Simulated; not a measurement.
# Mg_Ga (0) in a 72-atom cell of GaN (P6_3mc), part 2 of 2

Wanted: the geometry of Mg_Ga at charge 0 in GaN (P6_3mc), and the states that it brings. We take a cell of 72 host atoms with 1 Ga taken out and 1 Mg put in.

Plane-wave PAW DFT, r2SCAN; relaxation and single points of a defect supercell.

So far: The structure; Relaxing the atoms, r2SCAN.

### Step 2. Relaxing the atoms, r2SCAN (continued)

Level of this step: plane-wave PAW DFT, r2SCAN; relaxation of all atoms of a defect supercell; PAW set soft_1.

Relaxation path:

| step | energy less that of the first step (eV) | largest force component (eV/Å) |
| --- | --- | --- |
| 1 | 0.0000 | 2.1365 |
| 2 | -1.3799 | 1.0481 |
| 3 | -1.9191 | 0.3552 |
| 4 | -1.9225 | 0.3029 |
| 5 | -1.9304 | 0.0123 |
| 6 | -1.9304 | 0.0119 |

The atoms that moved most (Å, from the sites as typed, ahead of the random displacement, the mean shift of all atoms taken out):

| atom | dx | dy | dz | length |
| --- | --- | --- | --- | --- |
| N35 | 0.084 | -0.049 | -0.038 | 0.104 |
| N43 | -0.004 | 0.088 | -0.034 | 0.094 |
| N11 | -0.077 | -0.041 | -0.034 | 0.094 |
| N40 | 0.006 | -0.002 | 0.071 | 0.071 |
| Ga33 | 0.017 | -0.010 | -0.005 | 0.021 |
| Ga66 | -0.019 | 0.008 | -0.002 | 0.021 |
| Ga13 | 0.019 | 0.004 | 0.008 | 0.021 |
| Ga2 | -0.016 | 0.013 | -0.001 | 0.020 |

The largest force component ends at 0.0119 eV/Å, within the tolerance of 0.02 eV/Å. The energy fell by 1.93 eV, counted from the randomly displaced start.

Neighbours of Mg34 at the end:

| atom | distance (Å) |
| --- | --- |
| N40 | 2.030 |
| N11 | 2.031 |
| N43 | 2.033 |
| N35 | 2.059 |
| Ga10 | 3.169 |
| Ga42 | 3.169 |
| Ga9 | 3.170 |
| Ga41 | 3.171 |
| Ga13 | 3.175 |
| Ga45 | 3.176 |
| Ga2 | 3.179 |
| Ga66 | 3.181 |
| Ga26 | 3.188 |
| Ga58 | 3.188 |
| Ga37 | 3.193 |
| Ga33 | 3.195 |

### Step 3. Single point

The relaxed structure is kept and the sampling changed to a 2×2×2 shifted mesh. This run also reports how far each state near the gap is spread, and the spin density at the nuclei.

The sampling is now a 2×2×2 shifted mesh.

q0_M1.point/input.yaml reads:

```yaml
crystal:
  checkpoint: "../q0_M1.relax.run"
  host: checkpoint
basis:
  ecutwfc: 500
  xc_grid: 2
hamiltonian:
  xc: r2scan
  pseudopotentials: { kind: paw, paw: { folder: soft_1 } }
kpoints:
  mp_grid: { grid: [2, 2, 2], shift: [0.5, 0.5, 0.5] }
magnetization:
  spin_polarized: true
  initial_magnetization: 1
  spin_locking: { lock_magnetization: hard }
scf:
  occupations: { method: fermi_dirac, width: 0.01 }
  max_iter: 60
output:
  forces: true
  eigenvalues: true
  charged_corrections:
    epsilon: [5.83, 5.83, 6.02]
    static_epsilon: [10.1, 10.1, 11.19]
    defect_position: [0.444444, 0.555556, 0.499553]
  eigenstates: { localisation: true }
  populations: true
  efg: {}
  band_densities: [{ bands: [v1, v1] }, { bands: [c1, c1] }]
  write_density: true
  write_potential: true
  volumetric_format: npy
checkpoint:
  read: "../q0_M1.relax.run"
  write: "../q0_M1.point.run"
  compress: false
  write_wavefunctions: false
  write_every: 100000
```

Command:

```sh
> dft run input.yaml --threads 8 --pin off --max-ram 15073MiB --backend cpu --events-out ev --progress --plain --runs-dir out
```

Numbers of over 12 decimals in the logs are rounded to 6 here.

What it wrote:

```text
[...]
crystal.checkpoint: the structure is that of <dir>, a `relax` run, at its step 6: its result, under r2scan at a charge of 0 e; 72 atoms read, 0 with a starting moment; crystal.structure_sha256 for this input is
[...]
Crystal: 72 atoms, lattice volume = 818.845 Å³
Basis set: ecut = 500 eV, 20899 PW (Γ), exchange–correlation on 144×144×160 points (8 copies of the dense FFT grid, shifted against one another)
Bands: 395, of which v1, the nominal top of the filled ones, is band 323 counted from 1 (322 counted from 0)
Symmetry: 1 space group operations
[...]
k-points: 4 of 8 (time reversal used)
[...]
Stability of the state it starts from, as read at its close in the collinear treatment: not read, because the mixer in use, unlike msr1, does not test its closes by its own steps (another_mixer); its run was given moments
Starting moments: Σ|m| = 1 μB on 72 of 72 sites; this step starts from the density that it was given
[...]
SCF iter   1: F=—  HF=-148484.900280 eV  |F-HF|=—  |Δ(HF+E_count)|=         —  Δρ=3.44e-3 (↑1.24e-3 ↓3.44e-3)  dr2=1.58e-1  dr2_τ=2.24e-3  dr2_m=2.45e-2  M=1.000 μB ∫|m|=1.229 μB  β_m=1.20  ethr=2.44e-5  ⟨swp⟩=3.0  Hψ=17798  notcnv=0
[...]
spin=Collinear: Kerker preconditioning applied to the charge; magnetization (m = ρ↑ − ρ↓) channel mixes plain (no charge-response kernel on spin).
SCF iter   2: F=—  HF=-148484.910626 eV  |F-HF|=—  |Δ(HF+E_count)|=   1.03e-2  Δρ=1.83e-3 (↑1.26e-3 ↓1.83e-3)  dr2=1.30e-1  dr2_τ=2.30e-4  dr2_m=1.06e-3  M=1.000 μB ∫|m|=1.227 μB  β_m=1.20  ethr=2.44e-5  ⟨swp⟩=2.0  Hψ=6032  notcnv=0  κ⁻¹=1.0e0(r=1)
[...]
SCF iter  14: F=-148484.900447 eV  HF=-148484.900447 eV  |F-HF|=1.05e-9  |Δ(HF+E_count)|=   1.43e-8  Δρ=5.59e-7 (↑5.59e-7 ↓4.87e-7)  dr2=6.82e-9  dr2_τ=7.33e-11  dr2_m=2.35e-10  M=1.000 μB ∫|m|=1.227 μB  ethr=4.87e-12  ⟨swp⟩=6.0  Hψ=15966  notcnv=0
SCF 1 converged in 14 iterations: F = -148484.900447 eV  dr2 = 6.82e-9
[...]
this state was not tested for a lower state beside it, because the mixer in use, unlike msr1, does not test its closes by its own steps (another_mixer; see scf.mixing.algorithm and scf.lower_state_search)
SCF converged after 14 iterations
Magnetization: 1.0000 μB (323.0000 up, 322.0000 down)
Absolute magnetization: 1.2274 μB (∫|ρ↑−ρ↓|, with the PAW one-centre terms)
[...]
Per-site moments (μB) at R_I (Å): [(0.000368549, 0.801604), (0.00165743, 0.786749), (0.021287, 0.801902), [... 69 left out ...]
Free energy (F): -148484.900447 eV
[...]
Internal energy: -148484.893843 eV  (E = F + TS)
E sigma→0 (E₀):  -148484.897145 eV
Entropy (-TS):   -0.006604 eV (-0.092 meV/atom)
Fermi energy:    9.251005 (↑ 10.945643, ↓ 9.250878) eV
[...]
--- Forces (eV/Å), atoms counted from 1 ---
  atom   1  Ga     0.04132577     0.02562348     0.02793434
  atom   2  Ga     0.14515805    -0.03941714     0.00818229
  [... 8 atoms left out ...]
  atom  11  N     -0.06597681     0.01797198     0.02178967
  [... 1 atom left out ...]
  atom  13  Ga    -0.04499719     0.05861480    -0.02255334
  [... 20 atoms left out ...]
  atom  34  Mg     0.22202499    -0.11442148    -0.11752383
  atom  35  N     -0.12881458     0.07681023     0.05999508
  [... 4 atoms left out ...]
  atom  40  N     -0.00577620    -0.00299959     0.12944028
  atom  41  Ga    -0.09427859    -0.02262944     0.00497431
  atom  42  Ga     0.09691928     0.11921337    -0.08792720
  atom  43  N     -0.03415034     0.03218709     0.01650290
  [... 1 atom left out ...]
  atom  45  Ga    -0.08741226     0.01346023    -0.02554285
  [... 20 atoms left out ...]
  atom  66  Ga     0.10150821    -0.11746568     0.00813614
  [... 6 atoms left out ...]
  max |Σ_I F_I| component: 9.85e-3 eV/Å
--- PAW observables at the nuclei: V_zz in 10²¹ V/m², potentials from the cell's mean, atoms counted from 1 ---
  [... 20 lines on atoms farther from the defect left out ...]
  atom  11  N  V_zz =    -2.991655   η = 0.0141   by run symmetry: allowed
            electrostatic potential = -518.283916 V   contact ρ = 1412.289231 e/Å³   contact ρ_s (e/Å³): all electrons +0.077864, valence +0.184939
  [... 2 lines on atoms farther from the defect left out ...]
  atom  13  Ga V_zz =    -2.668728   η = 0.0924   by run symmetry: allowed
[...]
atom  34  Mg V_zz =    +0.284063   η = 0.5323   by run symmetry: allowed
[...]
atom  35  N  V_zz =    -2.976366   η = 0.0991   by run symmetry: allowed
[...]
atom  40  N  V_zz =    -3.705308   η = 0.0544   by run symmetry: allowed
[...]
atom  41  Ga V_zz =    -2.008781   η = 0.1815   by run symmetry: allowed
[...]
atom  42  Ga V_zz =    -2.250405   η = 0.1090   by run symmetry: allowed
[...]
atom  43  N  V_zz =    -2.972058   η = 0.0123   by run symmetry: allowed
[...]
atom  45  Ga V_zz =    -2.690548   η = 0.1233   by run symmetry: allowed
[...]
atom  66  Ga V_zz =    -2.419631   η = 0.5753   by run symmetry: allowed
[...]
--- Band table (eV; the first three rows and the last of 8) ---
[...]
[... further k-points left out ...]
--- Löwdin populations: 72 sites ---
  site symbol       q [e]    m [muB]
     0     Ga     12.1489    -0.0039
     1     Ga     12.1711    -0.0083
  [... 8 atoms left out ...]
    10      N      5.9740     0.1016
  [... 1 atom left out ...]
    12     Ga     12.1727    -0.0040
  [... 20 atoms left out ...]
    33     Mg      8.3701    -0.0043
    34      N      5.9653     0.1127
  [... 4 atoms left out ...]
    39      N      5.9910     0.0435
    40     Ga     12.1705    -0.0080
    41     Ga     12.1734    -0.0081
    42      N      5.9732     0.1030
  [... 1 atom left out ...]
    44     Ga     12.1726    -0.0040
  [... 20 atoms left out ...]
    65     Ga     12.1710    -0.0083
  [... 6 atoms left out ...]
  spilling = 0.001841 (of n_electrons = 645.000000)
--- Band densities, each state counted as filled ---
  window                                       electrons  max residual (eV)  cut levels
  bands: [v1, v1]                    1.000000 + 1.000000             7.1e-5           0
  bands: [c1, c1]                    1.000000 + 1.000000             6.3e-5           0
```

The job ended after 8.6 min (8 threads of Arm Neoverse V1, shared host; peak memory 13 GiB; 67 min of CPU time).

In the SCF lines HF is the Harris–Foulkes energy and dr2 the Hartree energy of the density residual, in eV; the loop may stop once dr2 is under the threshold and the program's other checks hold. Hψ counts applications of the Hamiltonian.

Under r2SCAN at a 2×2×2 shifted mesh the largest force component on this structure is 0.24 eV/Å, so it isn't at rest in these settings.

States next to the filling edge at the first k-point, on the run's own zero (eigenstates.tsv). The participation number counts the atoms that a state is spread over, of 72; bands count from 0.

| spin | band | energy (eV) | occupation | participation | largest share on | share |
| --- | --- | --- | --- | --- | --- | --- |
| down | 317 | 8.779 | 1.00 | 40.8 | N35 | 0.05 |
| down | 318 | 8.827 | 1.00 | 45.8 | N43 | 0.05 |
| down | 319 | 8.897 | 1.00 | 32.8 | N11 | 0.09 |
| down | 320 | 8.947 | 1.00 | 39.4 | N35 | 0.06 |
| down | 321 | 9.117 | 1.00 | 31.3 | N40 | 0.11 |
| down | 322 | 9.246 | 0.62 | 15.6 | N35 | 0.19 |
| down | 323 | 13.290 | 0.00 | 68.5 | N24 | 0.02 |
| down | 324 | 14.061 | 0.00 | 60.0 | N31 | 0.03 |
| down | 325 | 14.115 | 0.00 | 59.8 | N36 | 0.03 |
| down | 326 | 14.343 | 0.00 | 68.7 | Ga53 | 0.02 |
| down | 327 | 14.372 | 0.00 | 63.3 | Ga6 | 0.02 |
| up | 317 | 8.730 | 1.00 | 41.1 | N35 | 0.05 |
| up | 318 | 8.774 | 1.00 | 45.6 | N44 | 0.04 |
| up | 319 | 8.832 | 1.00 | 38.4 | N11 | 0.07 |
| up | 320 | 8.870 | 1.00 | 40.6 | N35 | 0.06 |
| up | 321 | 9.059 | 1.00 | 35.5 | N40 | 0.09 |
| up | 322 | 9.117 | 1.00 | 29.3 | N35 | 0.11 |
| up | 323 | 13.258 | 0.00 | 68.7 | N24 | 0.02 |
| up | 324 | 14.035 | 0.00 | 60.0 | N31 | 0.02 |
| up | 325 | 14.085 | 0.00 | 59.8 | N36 | 0.03 |
| up | 326 | 14.335 | 0.00 | 68.5 | Ga53 | 0.02 |
| up | 327 | 14.359 | 0.00 | 62.7 | Ga6 | 0.02 |

Valence electrons by atom (Löwdin), nearest atoms first, with the excess over far atoms of the same element, which can also hold differences between inequivalent host sites (the log counts sites from 0):

| atom | distance from the centre (Å) | electrons | excess |
| --- | --- | --- | --- |
| Mg34 | 0.01 | 8.370 | - |
| N40 | 2.03 | 5.991 | 0.177 |
| N43 | 2.03 | 5.973 | 0.159 |
| N11 | 2.04 | 5.974 | 0.160 |
| N35 | 2.05 | 5.965 | 0.151 |
| Ga42 | 3.17 | 12.173 | 0.025 |
| Ga45 | 3.17 | 12.173 | 0.024 |
| Ga41 | 3.17 | 12.170 | 0.022 |

The largest moments in the atoms' spheres: N35 0.08, N43 0.07, N11 0.07, N27 0.05, N59 0.05, N51 0.05 μB.

Isotropic hyperfine couplings from the contact spin densities (Fermi contact term with core polarisation, no dipolar part), the largest:

| atom | isotope | distance from the centre (Å) | contact spin density (e/Å³) | A (MHz) |
| --- | --- | --- | --- | --- |
| Ga66 | 69Ga | 3.18 | -0.345 | -55.1 |
| Ga26 | 69Ga | 3.19 | -0.344 | -54.9 |
| Ga2 | 69Ga | 3.18 | -0.344 | -54.8 |
| Ga58 | 69Ga | 3.18 | -0.342 | -54.5 |
| Ga42 | 69Ga | 3.17 | -0.337 | -53.7 |
| Ga10 | 69Ga | 3.18 | -0.333 | -53.2 |
| Ga33 | 69Ga | 3.19 | -0.286 | -45.6 |
| Ga41 | 69Ga | 3.17 | -0.277 | -44.1 |
| Ga50 | 69Ga | 5.51 | -0.276 | -44.0 |
| Ga9 | 69Ga | 3.18 | -0.275 | -43.8 |

Spin density in the ac plane at fractional y = 0.556, through the centre, with atoms of Ga and N and Mg within 0.45 Å of it.

Ten even steps from '0' (-0.12 × 1e-2 e/Å³) to '9' (2.97 × 1e-2 e/Å³), each cell a mean:
```
000100000000100000000100000
000000000000000000000000000
000000000000000000000000000
000000000000000000000000000
000000000000000000000000000
000000000013310000000000000
013321000138951000023321000
024331000027972000023441000
011110000013531000001110000
000000000001100000000000000
000000000000000000000000000
002410000000100000002410000
001200012100001221001200011
000000022100001221000000111
000000011000000110000000000
000000000000000000000000000
000000000000000000000000000
000100000001110000001100000
023441000036662000025331000
136551000149982000136562000
012220000013321000012221000
000000000000000000000000000
000000000000000000000000000
001100000001200000001100000
```
Columns run along a (9.5 Å), rows up along c (10.4 Å). Atoms in or near the plane, at fractional coordinates: Ga at (0.11, 0.50), N at (0.11, 0.19), Ga at (0.11, 0.00), N at (0.11, 0.69), Mg at (0.44, 0.50), N at (0.44, 0.19), Ga at (0.44, 0.00), N at (0.44, 0.69), Ga at (0.78, 0.50), N at (0.78, 0.19), Ga at (0.78, 0.00), N at (0.78, 0.69).

Electrostatic potential energy in the ac plane at fractional y = 0.556, through the centre, with atoms of Ga and N and Mg within 0.45 Å of it. With pseudopotentials it is smooth inside the atoms' cores, unlike the true potential.

Ten even steps from '0' (-38 eV) to '9' (39 eV), each cell a mean:
```
568975566568975566568975566
655555666655555666655555666
665566666665566666665566666
666666666666666666666666666
666666555666666555666666555
565566555565456555565566555
541025555541025555541025555
640015666640015666640015666
653246666664356666653246666
655556666665566666655556666
556765666642135666557765666
569985566520004666569985566
568975566530014666568975566
655555666654346666655555666
666566666666666666666566666
666666666666666666666666666
666666555666666655666666555
565566555565566555565566555
541025555541025555541025555
630015666640015666640015666
653246666653246666653246666
655556666655556666655556666
556765666556765666556765666
569985566569985566569985566
```
Columns run along a (9.5 Å; values clipped at the 3rd and 97th percentile), rows up along c (10.4 Å). Atoms in or near the plane, at fractional coordinates: Ga at (0.11, 0.50), N at (0.11, 0.19), Ga at (0.11, 0.00), N at (0.11, 0.69), Mg at (0.44, 0.50), N at (0.44, 0.19), Ga at (0.44, 0.00), N at (0.44, 0.69), Ga at (0.78, 0.50), N at (0.78, 0.19), Ga at (0.78, 0.00), N at (0.78, 0.69).

Valence density in the ac plane at fractional y = 0.556, through the centre, with atoms of Ga and N and Mg within 0.45 Å of it. It is the smooth field of the valence electrons, not physical close to the nuclei.

Values in e/Å³, 13 rows by 16 columns, each cell a mean:
```
 0  6  5  0  0  0  3  8  1  0  0  1  8  2  0  0
 0  0  0  0  0  0  0  0  0  0  0  0  0  0  0  0
 0  0  0  0  0  0  0  0  0  0  0  0  0  0  0  0
 1  2  2  1  0  0  2  3  1  0  0  1  3  2  0  0
 0  2  2  0  0  0  1  2  1  0  0  1  2  1  0  0
 0  2  2  0  0  0  1  2  0  0  0  1  3  1  0  0
 1 15 13  1  0  0  6 16  1  0  0  2 22  4  0  0
 0  1  1  0  0  0  0  0  0  0  0  0  1  0  0  0
 0  0  0  0  0  0  0  0  0  0  0  0  0  0  0  0
 0  1  1  0  0  0  1  1  0  0  0  1  1  1  0  0
 1  3  3  1  0  0  2  3  1  0  0  1  3  2  0  0
 0  1  1  0  0  0  1  1  0  0  0  0  1  1  0  0
 1 12  9  0  0  0  5 16  1  0  0  1 17  3  0  0
```
Columns run along a (9.5 Å), rows up along c (10.4 Å). Atoms in or near the plane, at fractional coordinates: Ga at (0.11, 0.50), N at (0.11, 0.19), Ga at (0.11, 0.00), N at (0.11, 0.69), Mg at (0.44, 0.50), N at (0.44, 0.19), Ga at (0.44, 0.00), N at (0.44, 0.69), Ga at (0.78, 0.50), N at (0.78, 0.19), Ga at (0.78, 0.00), N at (0.78, 0.69).

From the caveats of place-levels on the r2SCAN run of this state at a 2×2×2 shifted mesh, each cut to its opening words:

- charge 0 (1 μB): flagged: stability check not made

### Step 4. What came out

```json
{
  "charge": "0",
  "total moment": "1.00 μB, locked in the input",
  "energy gained in the first finished relaxation of this state as set up": "1.93 eV, from the randomly displaced start",
  "largest displacement from the ideal sites": "0.10 Å",
  "neighbours of Mg34": "N 2.03, N 2.03, N 2.03, N 2.06, Ga 3.17, Ga 3.17, Ga 3.17, Ga 3.17, Ga 3.17, Ga 3.18, Ga 3.18, Ga 3.18, Ga 3.19, Ga 3.19 Å",
  "move of Mg34 off its site": "0.01 Å",
  "states at the filling edge": "filled in part",
  "largest moment in an atom's sphere": "0.08 μB on N35; 2 others come within a tenth of that"
}
```

In words: At charge 0 the cell relaxes by 1.93 eV from its start (a figure that depends in part on that start) in its first finished relaxation; after the last one (r2SCAN) atoms stand up to 0.10 Å from the ideal sites. place-levels (r2SCAN) holds charge 0 at 1 μB, and puts (+1/0) at 0.00 eV (with band filling) and (0/−1) at 0.10 eV above the valence top, with a gap of 2.35 eV. The energy fell by 1.930 eV from the randomly displaced start; against the sites as typed, N35 ends farthest off, by 0.10 Å, once the mean shift is taken out. Under r2SCAN at a 2×2×2 shifted mesh, some levels at the filling edge are filled in part, under a smearing of 0.01 eV. Under r2SCAN the spin or a carrier reads as spread out; as far as it is, those hyperfine couplings shrink as the cell grows and aren't those of a centre alone. Keep in mind: r2SCAN makes the gap too small and tends to spread out bound carriers; force components of up to 0.24 eV/Å remain in a run at the final settings.

[Logs are printed without paths, hosts, clocks, repeated set-up lines and the standing remarks that a program may print on its own settings, such as how far it seeks lower states.]

[Hosts, paths, dates, database ids (printed as entryN), source tags and the programs' standing remarks are cut or masked in the printed files.]

[A defect's name tells the site on which it was built; relaxed atoms can leave that site.]

[For some hosts the program warned that the k-mesh of the response run may be too coarse for force constants and the static dielectric constant; such warnings are not shown here.]
